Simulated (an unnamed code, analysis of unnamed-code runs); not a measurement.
**A hop of O in LaScO3 (Pnma), charge +2**

Wanted: path and barrier of a jump of O in LaScO3 (Pnma) at charge +2. The case: V_O hop (3.0 Å), in a cell of 40 host atoms with 1 O taken out.

Method: plane-wave PAW DFT, PBE; nudged elastic band between two relaxed defect structures at fixed charge in a uniform background, in the unnamed code.

## Step 1: Set-up

The cell holds 39 atoms: 8 La, 8 Sc and 23 O. Cell: a = 9.939 Å, b = 8.156 Å, c = 10.018 Å, α = 65.4°, β = 48.2°, γ = 66.4°. It derives from LaScO3 (space group Pnma). Nearest the centre at fractional (0.441, 0.258, 0.657): Sc11 at 1.47 Å, O34 at 1.52 Å, La2 at 2.18 Å, O24 at 2.55 Å, O32 at 2.63 Å, O18 at 2.78 Å, Sc10 at 3.08 Å, La6 at 3.19 Å. The cell carries charge +2.

The cell's shortest repeat is 8.2 Å.

## Step 2: Relaxation of the start point, charge +2

A barrier is counted from a minimum, so both ends are relaxed first. Small random displacements break the symmetry of the ideal sites, so that the defect can distort if it gains by it. The charge of +2 is set by the electron count, and a uniform background keeps the cell neutral.

qp2.start/input.yaml

```yaml
crystal:
  lattice:
    - [0.0, 8.14383348, 5.69789441]
    - [5.83496955, 0.0, 5.69789441]
    - [5.83496955, 8.14383348, 0.0]
  atoms:
    - { symbol: La, position: [0.15377151, 0.85806603, 0.09622849] }
    - { symbol: La, position: [0.65377151, 0.35806603, 0.59622849] }
    - { symbol: La, position: [0.35806603, 0.15377151, 0.39193397] }
    - { symbol: La, position: [0.85806603, 0.65377151, 0.89193397] }
    - { symbol: La, position: [0.14193397, 0.34622849, 0.10806603] }
    - { symbol: La, position: [0.64193397, 0.84622849, 0.60806603] }
    - { symbol: La, position: [0.34622849, 0.64193397, 0.40377151] }
    - { symbol: La, position: [0.84622849, 0.14193397, 0.90377151] }
    - { symbol: Sc, position: [0.25, 0.75, 0.75] }
    - { symbol: Sc, position: [0.75, 0.25, 0.25] }
    - { symbol: Sc, position: [0.25, 0.25, 0.75] }
    - { symbol: Sc, position: [0.75, 0.75, 0.25] }
    - { symbol: Sc, position: [0.0, 0.5, 0.5] }
    - { symbol: Sc, position: [0.5, 0.0, 0.0] }
    - { symbol: Sc, position: [0.0, 0.0, 0.5] }
    - { symbol: Sc, position: [0.5, 0.5, 0.0] }
    - { symbol: O, position: [0.30693376, 0.59194801, 0.94306624] }
    - { symbol: O, position: [0.80693376, 0.09194801, 0.44306624] }
    - { symbol: O, position: [0.09194801, 0.30693376, 0.65805199] }
    - { symbol: O, position: [0.59194801, 0.80693376, 0.15805199] }
    - { symbol: O, position: [0.90805199, 0.69306624, 0.34194801] }
    - { symbol: O, position: [0.19306624, 0.90805199, 0.55693376] }
    - { symbol: O, position: [0.69306624, 0.40805199, 0.05693376] }
    - { symbol: O, position: [0.17650896, 0.52702004, 0.76964742] }
    - { symbol: O, position: [0.67650896, 0.02702004, 0.26964742] }
    - { symbol: O, position: [0.02702004, 0.17650896, 0.02682359] }
    - { symbol: O, position: [0.52702004, 0.67650896, 0.52682359] }
    - { symbol: O, position: [0.27682359, 0.51964742, 0.27702004] }
    - { symbol: O, position: [0.77682359, 0.01964742, 0.77702004] }
    - { symbol: O, position: [0.01964742, 0.27682359, 0.42650896] }
    - { symbol: O, position: [0.51964742, 0.77682359, 0.92650896] }
    - { symbol: O, position: [0.32349104, 0.97297996, 0.73035258] }
    - { symbol: O, position: [0.82349104, 0.47297996, 0.23035258] }
    - { symbol: O, position: [0.47297996, 0.32349104, 0.47317641] }
    - { symbol: O, position: [0.97297996, 0.82349104, 0.97317641] }
    - { symbol: O, position: [0.22317641, 0.98035258, 0.22297996] }
    - { symbol: O, position: [0.72317641, 0.48035258, 0.72297996] }
    - { symbol: O, position: [0.48035258, 0.22317641, 0.07349104] }
    - { symbol: O, position: [0.98035258, 0.72317641, 0.57349104] }
total_charge: 2
basis:
  ecutwfc: 420
  xc_grid: 2
hamiltonian:
  xc: pbe
kpoints:
  mp_grid: { grid: [1, 1, 1] }
scf:
  occupations: { method: fixed }
  max_iter: 60
output:
  forces: true
relax:
  f_tol: 0.015
  max_steps: 70
  random_displacement: { amplitude: 0.03, seed: 665 }
```

The run is started by

```bash
> dft run input.yaml --threads 4 --pin off --max-ram 7536MiB --backend cpu --events-out ev --progress --plain --runs-dir out
```

Numbers of over 12 decimals in the logs are rounded to 6 here.

Log:

```text
[... repeated set-up lines and file paths are left out, and long positions are rounded to six places ...]
The last accepted step is kept in <dir> (removed where the run ends without a failure and the disk answers)
Engine: dft, aarch64-unknown-linux-gnu
Pseudopotentials: kind: paw
Pseudopotential: La, paw, valence charge 11, recommended cutoff 420 eV (normal), La.paw
Pseudopotential: Sc, paw, valence charge 11, recommended cutoff 420 eV (normal), Sc.paw
Pseudopotential: O, paw, valence charge 6, recommended cutoff 420 eV (normal), O.paw
Functional definition: PBE
  parameter kappa = 0.804
  parameter beta = 0.066725
  exchange = pbe_x(kappa = kappa, mu = beta*pi^2/3)
  correlation = pbe_c(beta = beta)
Crystal: 39 atoms, lattice volume = 541.517 Å³
Basis set: ecut = 420 eV, 10651 PW (Γ), exchange–correlation on 144×120×144 points (8 copies of the dense FFT grid, shifted against one another)
Bands: 195, of which v1, the nominal top of the filled ones, is band 156 counted from 1 (155 counted from 0)
Symmetry: 1 space group operations
k-points: 1
Non-local potential: La, projectors of the file, l = 0: 3, l = 1: 2, l = 2: 2, l = 3: 3
Non-local potential: Sc, projectors of the file, l = 0: 3, l = 1: 2, l = 2: 3, l = 3: 1
Non-local potential: O, projectors of the file, l = 0: 2, l = 1: 2, l = 2: 1
PAW form: soft (Blöchl's): semilocal exchange-correlation on the pseudo side does not see the compensation charge
PAW one-centre angular grid: La, 590 points (default); XC on 64 Gauss nodes
PAW one-centre angular grid: Sc, 590 points (default); XC on 64 Gauss nodes
PAW one-centre angular grid: O, 110 points (default); XC on 64 Gauss nodes
Initial density: superposition of atomic densities (neutral atoms scaled as one to the charged cell's electrons: chi_scale 0, normalization atom), corrected by the library's trained network
Initial wavefunctions: pseudopotential atomic-orbital guess
Functional: x = pbe(κ = 0.804, μ = 0.219515), c = pbe(β = 0.066725)
SCF iter   1: F=—  HF=-80239.531267 eV  |F-HF|=—  |Δ(HF+E_count)|=         —  Δρ=2.08e-2  dr2=6.59e0  ethr=1.77e-3  ⟨swp⟩=4.0  Hψ=679  notcnv=0  defer=37
preconditioner: auto → Resta (q_TF=auto, 2.489 Å⁻¹)  ε∞=4.2  [insulator: Δε(μ)=3.002 eV  Ē_g=14.862 eV  n_scr=130 (ndim 8)  ℏωp=26.7 eV  f_vac=0.000  ε∞_Penn≈4.2]
SCF iter   2: F=—  HF=-80238.131481 eV  |F-HF|=—  |Δ(HF+E_count)|=    1.40e0  Δρ=1.08e-2  dr2=1.59e0  ethr=1.77e-3  ⟨swp⟩=3.0  Hψ=311  notcnv=0  defer=36
SCF iter   3: F=—  HF=-80237.768872 eV  |F-HF|=—  |Δ(HF+E_count)|=   3.63e-1  Δρ=7.49e-3  dr2=5.53e-1  ethr=5.08e-4  ⟨swp⟩=4.0  Hψ=313  notcnv=0  defer=37
SCF iter   4: F=—  HF=-80237.656053 eV  |F-HF|=—  |Δ(HF+E_count)|=   1.13e-1  Δρ=2.27e-3  dr2=4.10e-2  ethr=1.77e-4  ⟨swp⟩=4.0  Hψ=357  notcnv=0  defer=37
SCF iter   5: F=—  HF=-80237.656435 eV  |F-HF|=—  |Δ(HF+E_count)|=   3.82e-4  Δρ=1.23e-3  dr2=1.10e-2  ethr=1.31e-5  ⟨swp⟩=4.0  Hψ=314  notcnv=0  defer=37
SCF iter   6: F=—  HF=-80237.656644 eV  |F-HF|=—  |Δ(HF+E_count)|=   2.09e-4  Δρ=6.36e-4  dr2=2.12e-3  ethr=3.53e-6  ⟨swp⟩=3.0  Hψ=278  notcnv=0  defer=37
SCF iter   7: F=—  HF=-80237.656133 eV  |F-HF|=—  |Δ(HF+E_count)|=   5.10e-4  Δρ=1.52e-4  dr2=1.03e-4  ethr=6.81e-7  ⟨swp⟩=2.0  Hψ=337  notcnv=0  defer=37
SCF iter   8: F=—  HF=-80237.656226 eV  |F-HF|=—  |Δ(HF+E_count)|=   9.30e-5  Δρ=6.15e-5  dr2=1.95e-5  ethr=3.30e-8  ⟨swp⟩=2.0  Hψ=310  notcnv=0  defer=37
SCF iter   9: F=—  HF=-80237.656232 eV  |F-HF|=—  |Δ(HF+E_count)|=   5.63e-6  Δρ=3.99e-5  dr2=7.65e-6  ethr=1.80e-9  ⟨swp⟩=5.0  Hψ=690  notcnv=0
SCF iter  10: F=-80237.656232 eV  HF=-80237.656232 eV  |F-HF|=1.11e-7  |Δ(HF+E_count)|=   8.79e-8  Δρ=1.04e-5  dr2=5.67e-7  ethr=1.80e-9  ⟨swp⟩=4.0  Hψ=537  notcnv=0
SCF 1 converged in 10 iterations: F = -80237.656232 eV  dr2 = 5.67e-7
  greatest PAW one-centre occupation: 0.998 electrons in one spin orbital (limit 2), on the Sc atom at site 14 (counted from 0), in its partial waves of l = 0
relax step   1: F+E_penalty+E_count = -80237.65623183 eV  Δ(F+E_penalty+E_count) = +0.000e0 eV  max|allowed force component| = 3.916e0 eV/Å  Δτ_max = 0.0000 Å  (10 SCF iters, dr2 threshold 5.63e-6 eV, accepted)
[... the SCF cycles and remarks between the steps are left out from here to the last step ...]
relax step   2: F+E_penalty+E_count = -80239.17548951 eV  Δ(F+E_penalty+E_count) = -1.519e0 eV  max|allowed force component| = 1.218e0 eV/Å  Δτ_max = 0.1979 Å  (7 SCF iters, dr2 threshold 1.00e-4 eV, accepted)
relax step   3: F+E_penalty+E_count = -80239.71144213 eV  Δ(F+E_penalty+E_count) = -5.360e-1 eV  max|allowed force component| = 2.429e-1 eV/Å  Δτ_max = 0.1389 Å  (6 SCF iters, dr2 threshold 9.28e-5 eV, accepted)
relax step   4: F+E_penalty+E_count = -80239.75122987 eV  Δ(F+E_penalty+E_count) = -3.979e-2 eV  max|allowed force component| = 9.840e-2 eV/Å  Δτ_max = 0.1092 Å  (7 SCF iters, dr2 threshold 3.69e-6 eV, accepted)
relax step   5: F+E_penalty+E_count = -80239.76459948 eV  Δ(F+E_penalty+E_count) = -1.337e-2 eV  max|allowed force component| = 2.242e-2 eV/Å  Δτ_max = 0.0364 Å  (7 SCF iters, dr2 threshold 6.05e-7 eV, accepted)
SCF iter   1: F=—  HF=-80239.765668 eV  |F-HF|=—  |Δ(HF+E_count)|=         —  Δρ=2.60e-4  dr2=4.17e-4  ethr=1.11e-6  ⟨swp⟩=3.0  Hψ=334  notcnv=0  defer=37
SCF iter   2: F=—  HF=-80239.765585 eV  |F-HF|=—  |Δ(HF+E_count)|=   8.27e-5  Δρ=1.35e-4  dr2=1.10e-4  ethr=1.34e-7  ⟨swp⟩=2.0  Hψ=301  notcnv=0  defer=37
SCF iter   3: F=—  HF=-80239.765541 eV  |F-HF|=—  |Δ(HF+E_count)|=   4.40e-5  Δρ=9.36e-5  dr2=4.41e-5  ethr=3.54e-8  ⟨swp⟩=2.0  Hψ=274  notcnv=0  defer=31
SCF iter   4: F=—  HF=-80239.764908 eV  |F-HF|=—  |Δ(HF+E_count)|=   6.32e-4  Δρ=1.54e-5  dr2=1.08e-6  ethr=1.41e-8  ⟨swp⟩=2.0  Hψ=267  notcnv=0  defer=31
SCF iter   5: F=-80239.764909 eV  HF=-80239.764909 eV  |F-HF|=2.91e-10  |Δ(HF+E_count)|=   2.26e-7  Δρ=3.97e-6  dr2=7.07e-8  ethr=3.21e-11  ⟨swp⟩=3.0  Hψ=808  notcnv=0
SCF 6 converged in 5 iterations: F = -80239.764909 eV  dr2 = 7.07e-8
relax step   6: F+E_penalty+E_count = -80239.76490868 eV  Δ(F+E_penalty+E_count) = -3.092e-4 eV  max|allowed force component| = 4.695e-3 eV/Å  Δτ_max = 0.0042 Å  (5 SCF iters, accepted)
SCF converged after 5 iterations
Free energy (F): -80239.764909 eV
Harris-Foulkes:  -80239.764909 eV  (|F-HF|=2.91e-10)
Internal energy: -80239.764909 eV  (E = F + TS)
E sigma→0 (E₀):  -80239.764909 eV
Fermi energy:    9.612690 eV
--- Per-component energies (eV) ---
  E_band       = -1038.714858
  E_kinetic    = 7658.454971
  E_local      = -15960.838437  (includes V_loc(G=0)·N_el)
  E_nonlocal   = 2491.554535
  E_hartree    = 5705.250606
  E_xc         = -3661.802005
  E_vxc        = -4399.552985  (∫ρ·V_xc dr)
  E_paw        = -54597.986528  (= ΣΔE_a)
  E_vpaw       = -2238.893643  (= ΣTr[D̂ρ^β])
  E_aug_tail   = 0.056173  (compensation charges beyond the density's cutoff)
  E_ewald      = -21874.454222
  E_smearing   = -0.000000  (= −TS)
  E_closure    = 0.000000  (closes the sum)
  E_deformation_potential = 41.169148  (in the stress; not in F)
  Σ components = -80239.764909   (vs F -80239.764909, Δ=0.00e0)
--- Forces (eV/Å), atoms counted from 1 ---
  atom   1  La    -0.00087327    -0.00012219     0.00142544
  atom   2  La     0.00107258    -0.00085600    -0.00109269
  atom   3  La    -0.00019691     0.00038722     0.00089574
  atom   4  La    -0.00027836    -0.00153815     0.00019017
  atom   5  La    -0.00053732     0.00030970     0.00190322
  atom   6  La    -0.00004621    -0.00031578    -0.00071855
  atom   7  La     0.00142910     0.00062765     0.00062868
  atom   8  La     0.00118587    -0.00118874     0.00141354
  atom   9  Sc    -0.00151423     0.00212230    -0.00137173
  atom  10  Sc     0.00091384     0.00364708     0.00023813
  atom  11  Sc     0.00068615     0.00277774     0.00086961
  atom  12  Sc     0.00081239     0.00277433    -0.00313846
  atom  13  Sc    -0.00019899    -0.00300020    -0.00349150
  atom  14  Sc    -0.00030571    -0.00122819     0.00157897
  atom  15  Sc    -0.00107538    -0.00469451    -0.00068697
  atom  16  Sc    -0.00148936    -0.00112256    -0.00221841
  atom  17  O     -0.00137832     0.00020095    -0.00255420
  atom  18  O      0.00075071     0.00048016     0.00064899
  atom  19  O      0.00001161    -0.00066554    -0.00096782
  atom  20  O     -0.00002906    -0.00016768    -0.00067118
  atom  21  O     -0.00054657    -0.00019786     0.00146482
  atom  22  O     -0.00087443     0.00100261     0.00105342
  atom  23  O     -0.00127579    -0.00126869     0.00120414
  atom  24  O      0.00118171    -0.00029836     0.00016816
  atom  25  O      0.00057293    -0.00137610    -0.00040161
  atom  26  O      0.00067924    -0.00081150     0.00156937
  atom  27  O      0.00055072    -0.00045106     0.00048910
  atom  28  O     -0.00120833     0.00090991     0.00078901
  atom  29  O     -0.00174361     0.00070055     0.00055689
  atom  30  O     -0.00019093     0.00110310    -0.00131994
  atom  31  O      0.00110071    -0.00020612    -0.00026377
  atom  32  O      0.00086849    -0.00005961    -0.00020609
  atom  33  O     -0.00012560    -0.00044169    -0.00237079
  atom  34  O     -0.00150090    -0.00072198     0.00057214
  atom  35  O     -0.00045067    -0.00043328     0.00138195
  atom  36  O      0.00032692     0.00177278     0.00097101
  atom  37  O      0.00106476     0.00074768     0.00024459
  atom  38  O      0.00104691     0.00012316     0.00062709
  atom  39  O      0.00153318     0.00149340     0.00050774
  max |Σ_I F_I| component: 8.18e-5 eV/Å
--- Relaxed structure (6 steps of the walk, 6 accepted, 0 SCFs on fresh bases) ---
  F+E_penalty+E_count = -80239.76490868 eV   max|allowed force component| = 4.695e-3 eV/Å
  atoms:
    - { symbol: La, position: [0.153683, 0.864147, 0.096333] }
    - { symbol: La, position: [0.672831, 0.366096, 0.577205] }
    - { symbol: La, position: [0.359039, 0.153128, 0.379411] }
    - { symbol: La, position: [0.870605, 0.641546, 0.891004] }
    - { symbol: La, position: [0.132528, 0.353896, 0.117471] }
    - { symbol: La, position: [0.641876, 0.844384, 0.608154] }
    - { symbol: La, position: [0.353336, 0.626482, 0.416205] }
    - { symbol: La, position: [0.833783, 0.145997, 0.896730] }
    - { symbol: Sc, position: [0.249722, 0.753539, 0.753121] }
    - { symbol: Sc, position: [0.753150, 0.243989, 0.247810] }
    - { symbol: Sc, position: [0.230109, 0.249647, 0.744989] }
    - { symbol: Sc, position: [0.755418, 0.755101, 0.246497] }
    - { symbol: Sc, position: [0.003527, 0.507013, 0.494606] }
    - { symbol: Sc, position: [0.504996, -0.025240, 0.019914] }
    - { symbol: Sc, position: [0.002206, -0.005045, 0.496882] }
    - { symbol: Sc, position: [0.496887, 0.506382, 0.000293] }
    - { symbol: O, position: [0.298500, 0.597546, 0.951510] }
    - { symbol: O, position: [0.817389, 0.083567, 0.432621] }
    - { symbol: O, position: [0.087779, 0.304748, 0.657752] }
    - { symbol: O, position: [0.592247, 0.800301, 0.162241] }
    - { symbol: O, position: [0.910788, 0.690259, 0.339226] }
    - { symbol: O, position: [0.194717, 0.907142, 0.555189] }
    - { symbol: O, position: [0.694794, 0.407046, 0.055321] }
    - { symbol: O, position: [0.191053, 0.512903, 0.775521] }
    - { symbol: O, position: [0.673957, 0.033499, 0.259412] }
    - { symbol: O, position: [0.042207, 0.186853, 0.025650] }
    - { symbol: O, position: [0.528558, 0.679680, 0.526899] }
    - { symbol: O, position: [0.285643, 0.507772, 0.284320] }
    - { symbol: O, position: [0.756607, 0.036485, 0.769065] }
    - { symbol: O, position: [0.012806, 0.280277, 0.430627] }
    - { symbol: O, position: [0.504999, 0.790243, 0.927234] }
    - { symbol: O, position: [0.322790, 0.972447, 0.745013] }
    - { symbol: O, position: [0.819396, 0.473725, 0.237143] }
    - { symbol: O, position: [0.480949, 0.312121, 0.493377] }
    - { symbol: O, position: [0.965687, 0.827685, 0.964348] }
    - { symbol: O, position: [0.224336, 1.004768, 0.207779] }
    - { symbol: O, position: [0.723103, 0.485136, 0.721457] }
    - { symbol: O, position: [0.474481, 0.229469, 0.058995] }
    - { symbol: O, position: [0.990552, 0.716865, 0.576086] }
```

Wall time 28 s (4 threads of Arm Neoverse N1, shared host); peak memory 0.77 GiB.

Relaxation path:

```
step  energy less that of the first step (eV)  largest force component (eV/Å)
   1                                   0.0000                          3.9164
   2                                  -1.5193                          1.2182
   3                                  -2.0552                          0.2429
   4                                  -2.0950                          0.0984
   5                                  -2.1084                          0.0224
   6                                  -2.1087                          0.0047
```

The atoms that moved most (Å, from the sites as typed, ahead of the random displacement, the mean shift of all atoms taken out):

```
atom      dx      dy      dz  length
Sc11  -0.031  -0.203  -0.120   0.238
Sc14  -0.031   0.203  -0.120   0.238
 O29   0.052  -0.230  -0.024   0.236
 O34   0.052   0.229  -0.024   0.236
 O36   0.054  -0.114   0.141   0.190
 O26   0.054   0.114   0.141   0.189
 O24  -0.048   0.166  -0.002   0.173
 O38  -0.048  -0.166  -0.002   0.173
```

Final coordinates:

```xyz
39
Lattice="0.0000 8.1438 5.6979 5.8350 0.0000 5.6979 5.8350 8.1438 0.0000" Properties=species:S:1:pos:R:3 pbc="T T T"
La    5.6044    2.0361    5.7995
La    5.5041   10.1801    5.9197
La    3.1073    6.0138    2.9183
La    8.9424   14.3462    8.6161
La    2.7504    2.0360    2.7716
La    8.4755   10.1800    8.4686
La    6.0840    6.2670    5.5829
La    6.0843   14.0930    5.5827
Sc    8.7913    8.1670    5.7165
Sc    2.8696    8.1517    5.6816
Sc    5.8037    7.9410    2.7336
Sc    5.8443    8.1594    8.6068
Sc    5.8444    4.0567    2.9090
Sc   -0.0311    4.2748    2.7336
Sc    2.8699    4.0645   -0.0162
Sc    2.9564    4.0490    5.7165
O     9.0387   10.1799    5.1056
O     3.0119   10.1799    5.1336
O     5.6162    6.0715    2.2366
O     5.6164    6.1444    7.9346
O     6.0070   10.1799    9.1226
O     8.5327    6.1071    6.2783
O     2.6979    6.1088    6.2782
O     7.5179    7.8716    4.0111
O     1.7091    7.6012    4.0310
O     1.2399    0.5526    1.3052
O     7.0403    8.5955    6.8844
O     4.6218    4.6417    4.5208
O     4.7004   12.4248    4.5190
O     4.1481    3.6112    1.6700
O    10.0214   11.6639    7.3802
O    10.0213    8.6960    7.3801
O     4.1479    8.6043    7.3681
O     4.7001    7.9347    4.5188
O    10.4565   15.7179   10.2184
O     7.0752    3.5191    7.0033
O     7.0404   11.7643    6.8844
O     1.6832    4.3445    4.0110
O     7.5443   12.7584    9.7287
```

Neighbours of O34 at the end:

```
atom  distance (Å)
Sc11         2.099
Sc10         2.179
 La7         2.414
 La2         2.766
 O24         2.864
 O18         2.875
 La3         2.965
 O33         2.978
 O32         2.982
```

Numbers from this step:

| Property | Result |
| --- | --- |
| free energy | -80239.7649 eV |
| largest move from the ideal geometry of this structure, a common shift of the far atoms taken out | 0.2597 Å |

The relaxation gained 2.109 eV and ended with a largest force component of 0.0047 eV/Å.

(Part 1 of 4 ends here.)

[Logs are printed without paths, hosts, clocks, repeated set-up lines and the standing remarks that a program may print on its own settings, such as how far it seeks lower states.]

[Hosts, paths, dates, database ids (printed as entryN), source tags and the programs' standing remarks are cut or masked in the printed files.]
